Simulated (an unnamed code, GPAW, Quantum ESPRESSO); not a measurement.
# Bands by layer and vacuum level of the (100) face of CsCl-type TiAl (slab Ti3Al2), part 5 of 6

Aim: the bands that angle-resolved photoemission would see on the (100) face of CsCl-type TiAl (slab Ti3Al2), and the vacuum level.

unnamed code, Quantum ESPRESSO 7.5 and GPAW 26.7.0; DFT, PBEsol, plane-wave PAW, default files, scalar-relativistic (the session's first sound run).

So far, work function, upper face (eV): step 2 (relaxing the atoms, PBEsol) 4.07; step 3 (layer-resolved bands, DOS and potential, PBEsol) 4.08; step 5 (Quantum ESPRESSO: planar potential) 4.11.

## 7. Quantum ESPRESSO: bands

Level of this step: DFT, PBEsol, plane waves, ultrasoft GBRV pseudopotentials, scalar-relativistic (Quantum ESPRESSO).

The bands are solved at chosen points on the fixed potential, and their plane-wave coefficients give each state's share by layer.

bands.in reads:

```
&control
  calculation = 'bands'
  prefix = 'pes'
  outdir = './tmp'
  pseudo_dir = './pp'
  verbosity = 'high'
/
&system
  ibrav = 0
  nat = 5
  ntyp = 2
  ecutwfc = 40.0
  ecutrho = 200.0
  occupations = 'smearing'
  nbnd = 29
  smearing = 'fd'
  degauss = 0.00367
/
&electrons
  conv_thr = 5e-09
  mixing_beta = 0.3
  electron_maxstep = 120
  mixing_mode = 'local-TF'
  diago_full_acc = .true.
/
ATOMIC_SPECIES
Ti 47.8670 ti_pbesol_v1.4.uspp.F.UPF
Al 26.9815 al_pbesol_v1.uspp.F.UPF
CELL_PARAMETERS angstrom
 3.179064000 0.000000000 0.000000000
 0.000000000 3.179064000 0.000000000
 0.000000000 0.000000000 19.358128000
ATOMIC_POSITIONS crystal
Ti 1.000000000 1.000000000 0.658719645
Al 0.500000000 0.500000000 0.581489569
Ti 1.000000000 1.000000000 0.500000000
Al 0.500000000 0.500000000 0.418510431
Ti 1.000000000 1.000000000 0.341280355
K_POINTS crystal
48
 0.50000000 0.50000000 0.00000000 1
 0.47500000 0.47500000 0.00000000 1
 0.45000000 0.45000000 0.00000000 1
 0.42500000 0.42500000 0.00000000 1
 0.40000000 0.40000000 0.00000000 1
 0.37500000 0.37500000 0.00000000 1
 ! [... 40 more points ...]
 0.50000000 0.42857143 0.00000000 1
 0.50000000 0.46428571 0.00000000 1
```

On the command line:

```console
OMP_NUM_THREADS=1 mpirun -n 8 pw.x -nk 8 -in bands.in > bands.out
```

What it wrote:

```text
[banner, memory and clock lines left out]
Program PWSCF v.7.5 starts

          URL

     Atomic positions and unit cell read from directory:
     ./tmp/pes.save/

     Message from routine setup:
     using ibrav=0 with symmetry is DISCOURAGED, use correct ibrav instead

     G-vector sticks info

     bravais-lattice index     =            0
     lattice parameter (alat)  =       6.0076  a.u.
     unit-cell volume          =    1320.2571 (a.u.)^3
     number of atoms/cell      =            5
     number of atomic types    =            2
     number of electrons       =        42.00
     number of Kohn-Sham states=           29
     kinetic-energy cutoff     =      40.0000  Ry
     charge density cutoff     =     200.0000  Ry
     Exchange-correlation= SLA  PW   PSX  PSC
                           (   1   4  10   8   0   0   0)

     celldm(1)=   6.007560  celldm(2)=   0.000000  celldm(3)=   0.000000
     celldm(4)=   0.000000  celldm(5)=   0.000000  celldm(6)=   0.000000

     crystal axes: (cart. coord. in units of alat)
               a(1) = (   1.000000   0.000000   0.000000 )
               a(2) = (   0.000000   1.000000   0.000000 )
               a(3) = (   0.000000   0.000000   6.089254 )

     reciprocal axes: (cart. coord. in units 2 pi/alat)
               b(1) = (  1.000000  0.000000  0.000000 )
               b(2) = (  0.000000  1.000000  0.000000 )
               b(3) = (  0.000000  0.000000  0.164224 )

     PseudoPot. # 1 for Ti read from file:
     ./pp/ti_pbesol_v1.4.uspp.F.UPF
     Pseudo is Ultrasoft + core correction, Zval = 12.0
     Generated by new atomic code, or converted to UPF format
     Using radial grid of  851 points,  6 beta functions with:
                l(1) =   0
                l(2) =   0
                l(3) =   1
                l(4) =   1
                l(5) =   2
                l(6) =   2
     Q(r) pseudized with  6 coefficients,  rinner =    1.000   1.000   1.000
                                                       1.000   1.000

     PseudoPot. # 2 for Al read from file:
     ./pp/al_pbesol_v1.uspp.F.UPF
     Pseudo is Ultrasoft + core correction, Zval =  3.0
     Generated by new atomic code, or converted to UPF format
     Using radial grid of  893 points,  3 beta functions with:
                l(1) =   0
                l(2) =   1
                l(3) =   2
     Q(r) pseudized with  8 coefficients,  rinner =    0.900   0.900   0.900
                                                       0.900   0.900

     atomic species   valence    mass     pseudopotential
     Ti               12.00    47.86700     Ti( 1.00)
     Al                3.00    26.98150     Al( 1.00)

     16 Sym. Ops., with inversion, found

                                    s                        frac. trans.

      isym =  1     identity

 cryst.   s( 1) = (     1          0          0      )
                  (     0          1          0      )
                  (     0          0          1      )

 cart.    s( 1) = (  1.0000000  0.0000000  0.0000000 )
                  (  0.0000000  1.0000000  0.0000000 )
                  (  0.0000000  0.0000000  1.0000000 )

      isym =  2     180 deg rotation - cart. axis [0,0,1]

 cryst.   s( 2) = (    -1          0          0      )
                  (     0         -1          0      )
                  (     0          0          1      )

 cart.    s( 2) = ( -1.0000000  0.0000000  0.0000000 )
                  (  0.0000000 -1.0000000  0.0000000 )
                  (  0.0000000  0.0000000  1.0000000 )

      isym =  3     180 deg rotation - cart. axis [0,1,0]

 cryst.   s( 3) = (    -1          0          0      )
                  (     0          1          0      )
                  (     0          0         -1      )

 cart.    s( 3) = ( -1.0000000  0.0000000  0.0000000 )
                  (  0.0000000  1.0000000  0.0000000 )
                  (  0.0000000  0.0000000 -1.0000000 )

      isym =  4     180 deg rotation - cart. axis [1,0,0]

 cryst.   s( 4) = (     1          0          0      )
                  (     0         -1          0      )
                  (     0          0         -1      )

 cart.    s( 4) = (  1.0000000  0.0000000  0.0000000 )
                  (  0.0000000 -1.0000000  0.0000000 )
                  (  0.0000000  0.0000000 -1.0000000 )

      isym =  5     180 deg rotation - cart. axis [1,1,0]

 cryst.   s( 5) = (     0          1          0      )
[...]
cart.    s( 5) = (  0.0000000  1.0000000  0.0000000 )
[...]
isym =  6     180 deg rotation - cart. axis [1,-1,0]

 cryst.   s( 6) = (     0         -1          0      )
[...]
cart.    s( 6) = (  0.0000000 -1.0000000  0.0000000 )
[...]
isym =  7      90 deg rotation - cart. axis [0,0,-1]

 cryst.   s( 7) = (     0         -1          0      )
[...]
cart.    s( 7) = (  0.0000000  1.0000000  0.0000000 )
[...]
isym =  8      90 deg rotation - cart. axis [0,0,1]

 cryst.   s( 8) = (     0          1          0      )
[...]
cart.    s( 8) = (  0.0000000 -1.0000000  0.0000000 )
[...]
isym =  9     inversion

 cryst.   s( 9) = (    -1          0          0      )
[...]
cart.    s( 9) = ( -1.0000000  0.0000000  0.0000000 )
[...]
isym = 10     inv. 180 deg rotation - cart. axis [0,0,1]

 cryst.   s(10) = (     1          0          0      )
[...]
cart.    s(10) = (  1.0000000  0.0000000  0.0000000 )
[...]
isym = 11     inv. 180 deg rotation - cart. axis [0,1,0]

 cryst.   s(11) = (     1          0          0      )
[...]
cart.    s(11) = (  1.0000000  0.0000000  0.0000000 )
[...]
isym = 12     inv. 180 deg rotation - cart. axis [1,0,0]

 cryst.   s(12) = (    -1          0          0      )
[...]
cart.    s(12) = ( -1.0000000  0.0000000  0.0000000 )
[...]
isym = 13     inv. 180 deg rotation - cart. axis [1,1,0]

 cryst.   s(13) = (     0         -1          0      )
[...]
cart.    s(13) = (  0.0000000 -1.0000000  0.0000000 )
[...]
isym = 14     inv. 180 deg rotation - cart. axis [1,-1,0]

 cryst.   s(14) = (     0          1          0      )
[...]
cart.    s(14) = (  0.0000000  1.0000000  0.0000000 )
[...]
isym = 15     inv.  90 deg rotation - cart. axis [0,0,-1]

 cryst.   s(15) = (     0          1          0      )
                  (    -1          0          0      )
[...]
k(    8) = (   0.3250000   0.3250000   0.0000000), wk =   0.0416667
        k(    9) = (   0.3000000   0.3000000   0.0000000), wk =   0.0416667
        k(   10) = (   0.2750000   0.2750000   0.0000000), wk =   0.0416667
        k(   11) = (   0.2500000   0.2500000   0.0000000), wk =   0.0416667
        k(   12) = (   0.2250000   0.2250000   0.0000000), wk =   0.0416667
        k(   13) = (   0.2000000   0.2000000   0.0000000), wk =   0.0416667
        k(   14) = (   0.1750000   0.1750000   0.0000000), wk =   0.0416667
        k(   15) = (   0.1500000   0.1500000   0.0000000), wk =   0.0416667
        k(   16) = (   0.1250000   0.1250000   0.0000000), wk =   0.0416667
[...]
cryst. coord.
[...]
k(   41) = (   0.5000000   0.2142857   0.0000000), wk =   0.0416667
        k(   42) = (   0.5000000   0.2500000   0.0000000), wk =   0.0416667
        k(   43) = (   0.5000000   0.2857143   0.0000000), wk =   0.0416667
        k(   44) = (   0.5000000   0.3214286   0.0000000), wk =   0.0416667
        k(   45) = (   0.5000000   0.3571429   0.0000000), wk =   0.0416667
        k(   46) = (   0.5000000   0.3928571   0.0000000), wk =   0.0416667
        k(   47) = (   0.5000000   0.4285714   0.0000000), wk =   0.0416667
        k(   48) = (   0.5000000   0.4642857   0.0000000), wk =   0.0416667

     Dense  grid:    63197 G-vectors     FFT dimensions: (  27,  27, 180)

     Smooth grid:    45003 G-vectors     FFT dimensions: (  25,  25, 150)

     Check: negative core charge=   -0.000002

     The potential is recalculated from file :
     ./tmp/pes.save/charge-density

     negative rho (up, down):  5.241E-03 0.000E+00
     Starting wfcs are   38 randomized atomic wfcs

     Band Structure Calculation
     Davidson diagonalization with overlap

     Computing kpt #:     1  of     6 on this pool

     Computing kpt #:     2  of     6 on this pool

     Computing kpt #:     3  of     6 on this pool

     Computing kpt #:     4  of     6 on this pool

     Computing kpt #:     5  of     6 on this pool

     Computing kpt #:     6  of     6 on this pool

     ethr =  1.19E-11,  avg # of iterations = 76.1

     End of band structure calculation

          k = 0.5000 0.5000 0.0000 (  5656 PWs)   bands (ev):

   -54.2147 -54.2145 -53.8741 -30.6698 -30.6560 -30.6305 -30.6305 -30.6301
   -30.6301 -30.3612 -30.3612 -30.2426  -1.8566  -0.3174  -0.2495  -0.2495
     0.2261   0.2261   0.3806   1.6988   3.0721   3.3630   3.3630   3.8720
     3.8720   4.9881   5.1651   5.3030   5.3069

          k = 0.4750 0.4750 0.0000 (  5660 PWs)   bands (ev):

   -54.2148 -54.2147 -53.8743 -30.6700 -30.6562 -30.6297 -30.6296 -30.6293
   -30.6292 -30.3604 -30.3603 -30.2429  -1.8816  -0.5288  -0.2374  -0.0532
     0.1824   0.2340   0.4082   1.7354   3.0647   3.3656   3.3691   3.8500
     3.8585   4.9691   5.0423   5.2045   5.2156

          k = 0.4500 0.4500 0.0000 (  5684 PWs)   bands (ev):

   -54.2153 -54.2152 -53.8748 -30.6706 -30.6569 -30.6274 -30.6271 -30.6270
   -30.6267 -30.3581 -30.3577 -30.2435  -1.9615  -0.7872  -0.2012   0.1018
     0.1620   0.2576   0.4608   1.8297   3.0426   3.3725   3.3874   3.7871
     3.8205   4.7713   4.9013   4.9574   4.9711

          k = 0.4250 0.4250 0.0000 (  5690 PWs)   bands (ev):

   -54.2162 -54.2160 -53.8757 -30.6717 -30.6578 -30.6237 -30.6233 -30.6230
   -30.6226 -30.3542 -30.3533 -30.2446  -2.1054  -1.0618  -0.1413   0.0402
     0.2964   0.3711   0.5232   1.9515   3.0063   3.3822   3.4173   3.6914
     3.7642   4.5109   4.6246   4.6853   4.7475

          k = 0.4000 0.4000 0.0000 (  5672 PWs)   bands (ev):

   -54.2173 -54.2172 -53.8769 -30.6731 -30.6592 -30.6185 -30.6181 -30.6173
   -30.6170 -30.3489 -30.3473 -30.2460  -2.3168  -1.3489  -0.0583   0.0274
     0.3495   0.5774   0.5922   2.0774   2.9552   3.3933   3.4583   3.5722
     3.6972   4.2630   4.2805   4.4007   4.4744

          k = 0.3750 0.3750 0.0000 (  5676 PWs)   bands (ev):

   -54.2187 -54.2186 -53.8784 -30.6749 -30.6609 -30.6120 -30.6116 -30.6103
[...]
3.6263   3.9566   4.0294   4.1283   4.1321

          k = 0.3500 0.3500 0.0000 (  5684 PWs)   bands (ev):

[...]
3.5671   3.6840   3.8025   3.8132   3.8719

          k = 0.3250 0.3250 0.0000 (  5674 PWs)   bands (ev):

[...]
3.5246   3.5416   3.5825   3.6350   3.6641

          k = 0.3000 0.3000 0.0000 (  5668 PWs)   bands (ev):

[...]
3.3958   3.4157   3.4597   3.5125   3.7213

          k = 0.2750 0.2750 0.0000 (  5645 PWs)   bands (ev):

[...]
3.2519   3.3413   3.4118   3.5417   3.7994

          k = 0.2500 0.2500 0.0000 (  5653 PWs)   bands (ev):

[...]
3.2436   3.3873   3.3978   3.5853   3.8816

          k = 0.2250 0.2250 0.0000 (  5637 PWs)   bands (ev):

[...]
3.3239   3.3797   3.5222   3.6405   3.9650

          k = 0.2000 0.2000 0.0000 (  5633 PWs)   bands (ev):

[...]
3.3883   3.4450   3.6857   3.7102   4.0474

          k = 0.1750 0.1750 0.0000 (  5631 PWs)   bands (ev):

[...]
3.4115   3.5480   3.8099   3.8649   4.1266

          k = 0.1500 0.1500 0.0000 (  5631 PWs)   bands (ev):

[...]
3.4997   3.5653   3.9504   4.0357   4.2006

          k = 0.1250 0.1250 0.0000 (  5625 PWs)   bands (ev):

[...]
3.4921   3.6587   4.0975   4.1239   4.2438

[...]
k = 0.5000 0.2143 0.0000 (  5668 PWs)   bands (ev):

[...]
3.3992   3.4006   4.0759   4.2616   4.4867

          k = 0.5000 0.2500 0.0000 (  5680 PWs)   bands (ev):

[...]
3.3688   3.4882   3.9410   4.4580   4.7394

          k = 0.5000 0.2857 0.0000 (  5676 PWs)   bands (ev):

[...]
3.4077   3.5745   3.8114   4.6496   4.9252

          k = 0.5000 0.3214 0.0000 (  5680 PWs)   bands (ev):

[...]
3.5996   3.6553   3.6936   4.8311   4.9604

          k = 0.5000 0.3571 0.0000 (  5680 PWs)   bands (ev):

[...]
3.7276   3.9164   3.9932   4.9909   4.9959

          k = 0.5000 0.3929 0.0000 (  5688 PWs)   bands (ev):

[...]
-30.6136 -30.3638 -30.3437 -30.2446  -2.0529  -0.9999  -0.2517  -0.1702
     0.3135   0.4073   0.6564   1.9649   3.0243   3.2980   3.4948   3.6715
     3.7881   4.2678   4.4069   5.0197   5.1363

          k = 0.5000 0.4286 0.0000 (  5676 PWs)   bands (ev):

   -54.2154 -54.2152 -53.8748 -30.6706 -30.6569 -30.6315 -30.6311 -30.6230
   -30.6226 -30.3624 -30.3533 -30.2435  -1.9505  -0.7639  -0.2494   0.0308
     0.1841   0.2635   0.5119   1.8341   3.0467   3.3331   3.4251   3.7735
     3.8338   4.6369   4.7809   5.0649   5.2432

          k = 0.5000 0.4643 0.0000 (  5672 PWs)   bands (ev):

   -54.2148 -54.2147 -53.8743 -30.6700 -30.6562 -30.6307 -30.6303 -30.6286
   -30.6282 -30.3615 -30.3592 -30.2429  -1.8812  -0.5253  -0.2493  -0.0450
     0.1733   0.2349   0.4153   1.7362   3.0649   3.3554   3.3793   3.8456
     3.8623   4.9636   5.0007   5.2053   5.2147

     XML data file, pseudopotentials, collected wavefunctions

                                        0.00s GPU  (     440 calls)
```

A(k,E), total over k along the path and E. Zero: Fermi level.

Ten even steps from '_' (0.0 eV⁻¹) to '@' (9.2 eV⁻¹), each cell a mean:
```
--==++##@@##++++++++==------================++----==##++==--
==------++%%##++--::----------====++++==========++**++----==
......::::--++++======++++++--------==++++==----====::......
______..::------====----::----==========++**++==--::..______
__......______......::::--::::....::--==--::--==::__......__
....______....::------------------::::..::--::::::..____....
______..::::==++--::::::::::::::....____..........::::______
__..::----==--::::..__________..::..__..________..::::::..__
======--==::______................::....____________..--====
====----......____________________..::..____________..::====
--::..________..__________________..................::::::--
__..____________..______________..________....____........__
____..____________..__________..______..________........____
..____..____________..........__________..__..........____..
......__..______________________________............__......
______..__..____________________________..::..........______
__________..__________________________............__________
________..__..______________________..__..__________________
__________..__....______________....__..____________________
____________..__....__________....__..______________________
____________________..........______..______________________
______________..__________________..________________________
```
Columns: k along the path (Å⁻¹) from 0 to 3.37; rows upwards: E (eV) from -7.7 to 1.08.

Peaks of A(k,E) at the labelled points: for each region the eleven nearest the zero at most, each over 6 % of that point's highest, and the highest may be left out; weight and spread sum the levels within three half widths or 0.3 eV, so near peaks share levels. Peaks of the spectral function, the first 40 of 65 rows:

| point | weight on | E (eV) | A (1/eV) | weight near the peak | rms spread of levels (eV) |
| --- | --- | --- | --- | --- | --- |
| M | total | -4.52 | 2.226 | 1 | 0 |
| M | total | -2.92 | 6.6 | 3 | 0.032 |
| M | total | -2.42 | 5.909 | 3 | 0.073 |
| M | total | -0.96 | 2.327 | 1 | 0 |
| M | total | 0.7 | 5.132 | 3 | 0.137 |
| M | top | -4.52 | 0.338 | 0.141 | 0 |
| M | top | -2.94 | 2.392 | 1.095 | 0.034 |
| M | top | -2.42 | 2.156 | 1.112 | 0.074 |
| M | top | -0.96 | 0.758 | 0.321 | 0 |
| M | top | 0.44 | 1.381 | 1.128 | 0.143 |
| M | top | 0.7 | 1.79 | 1.128 | 0.143 |
| M | middle | -4.52 | 1.551 | 0.718 | 0 |
| M | middle | -2.92 | 1.856 | 0.811 | 0.015 |
| M | middle | -2.42 | 1.597 | 0.775 | 0.068 |
| M | middle | -0.96 | 0.812 | 0.358 | 0 |
| M | middle | 0.7 | 1.551 | 0.743 | 0.092 |
| Γ | total | -7.2 | 2.142 | 1 | 0 |
| Γ | total | -4.48 | 2.171 | 1 | 0 |
| Γ | total | -2.36 | 2.291 | 1 | 0 |
| Γ | total | -1.28 | 4.487 | 2 | 0.033 |
| Γ | total | -0.8 | 3.162 | 3 | 0.314 |
| Γ | total | -0.48 | 3.185 | 2 | 0.162 |
| Γ | total | 0.06 | 5.653 | 4 | 0.141 |
| Γ | total | 0.32 | 5.643 | 4 | 0.141 |
| Γ | total | 0.98 | 4.838 | 2 | 0 |
| Γ | top | -7.2 | 0.902 | 0.422 | 0 |
| Γ | top | -4.48 | 0.704 | 0.323 | 0 |
| Γ | top | -2.36 | 0.924 | 0.409 | 0 |
| Γ | top | -1.28 | 1.211 | 0.506 | 0.032 |
| Γ | top | -0.8 | 1.379 | 1.018 | 0.27 |
| Γ | top | -0.48 | 1.106 | 0.805 | 0.158 |
| Γ | top | 0.06 | 2.511 | 1.519 | 0.134 |
| Γ | top | 0.3 | 1.8 | 1.519 | 0.134 |
| Γ | top | 0.98 | 2.241 | 0.965 | 0 |
| Γ | middle | -7.2 | 0.338 | 0.157 | 0 |
| Γ | middle | -4.48 | 0.762 | 0.353 | 0 |
| Γ | middle | -2.36 | 0.442 | 0.181 | 0 |
| Γ | middle | -1.28 | 2.064 | 0.988 | 0.032 |
| Γ | middle | -0.48 | 0.97 | 0.389 | 0.043 |
| Γ | middle | 0.32 | 2.071 | 0.947 | 0.026 |

Levels are drawn here with a half width of 0.15 eV, so heights of A(k,E) don't compare between steps with other widths.

(Continued in part 6 of 6.)

[Logs are printed without paths, hosts, clocks, repeated set-up lines and the standing remarks that a program may print on its own settings, such as how far it seeks lower states.]

[Hosts, paths, dates, database ids (printed as entryN), source tags and the programs' standing remarks are cut or masked in the printed files.]

[Maps of the electrostatic potential energy from the unnamed code leave out the sawtooth potential of an applied field or a dipole correction, so their vacuum need not be flat; work functions include it.]
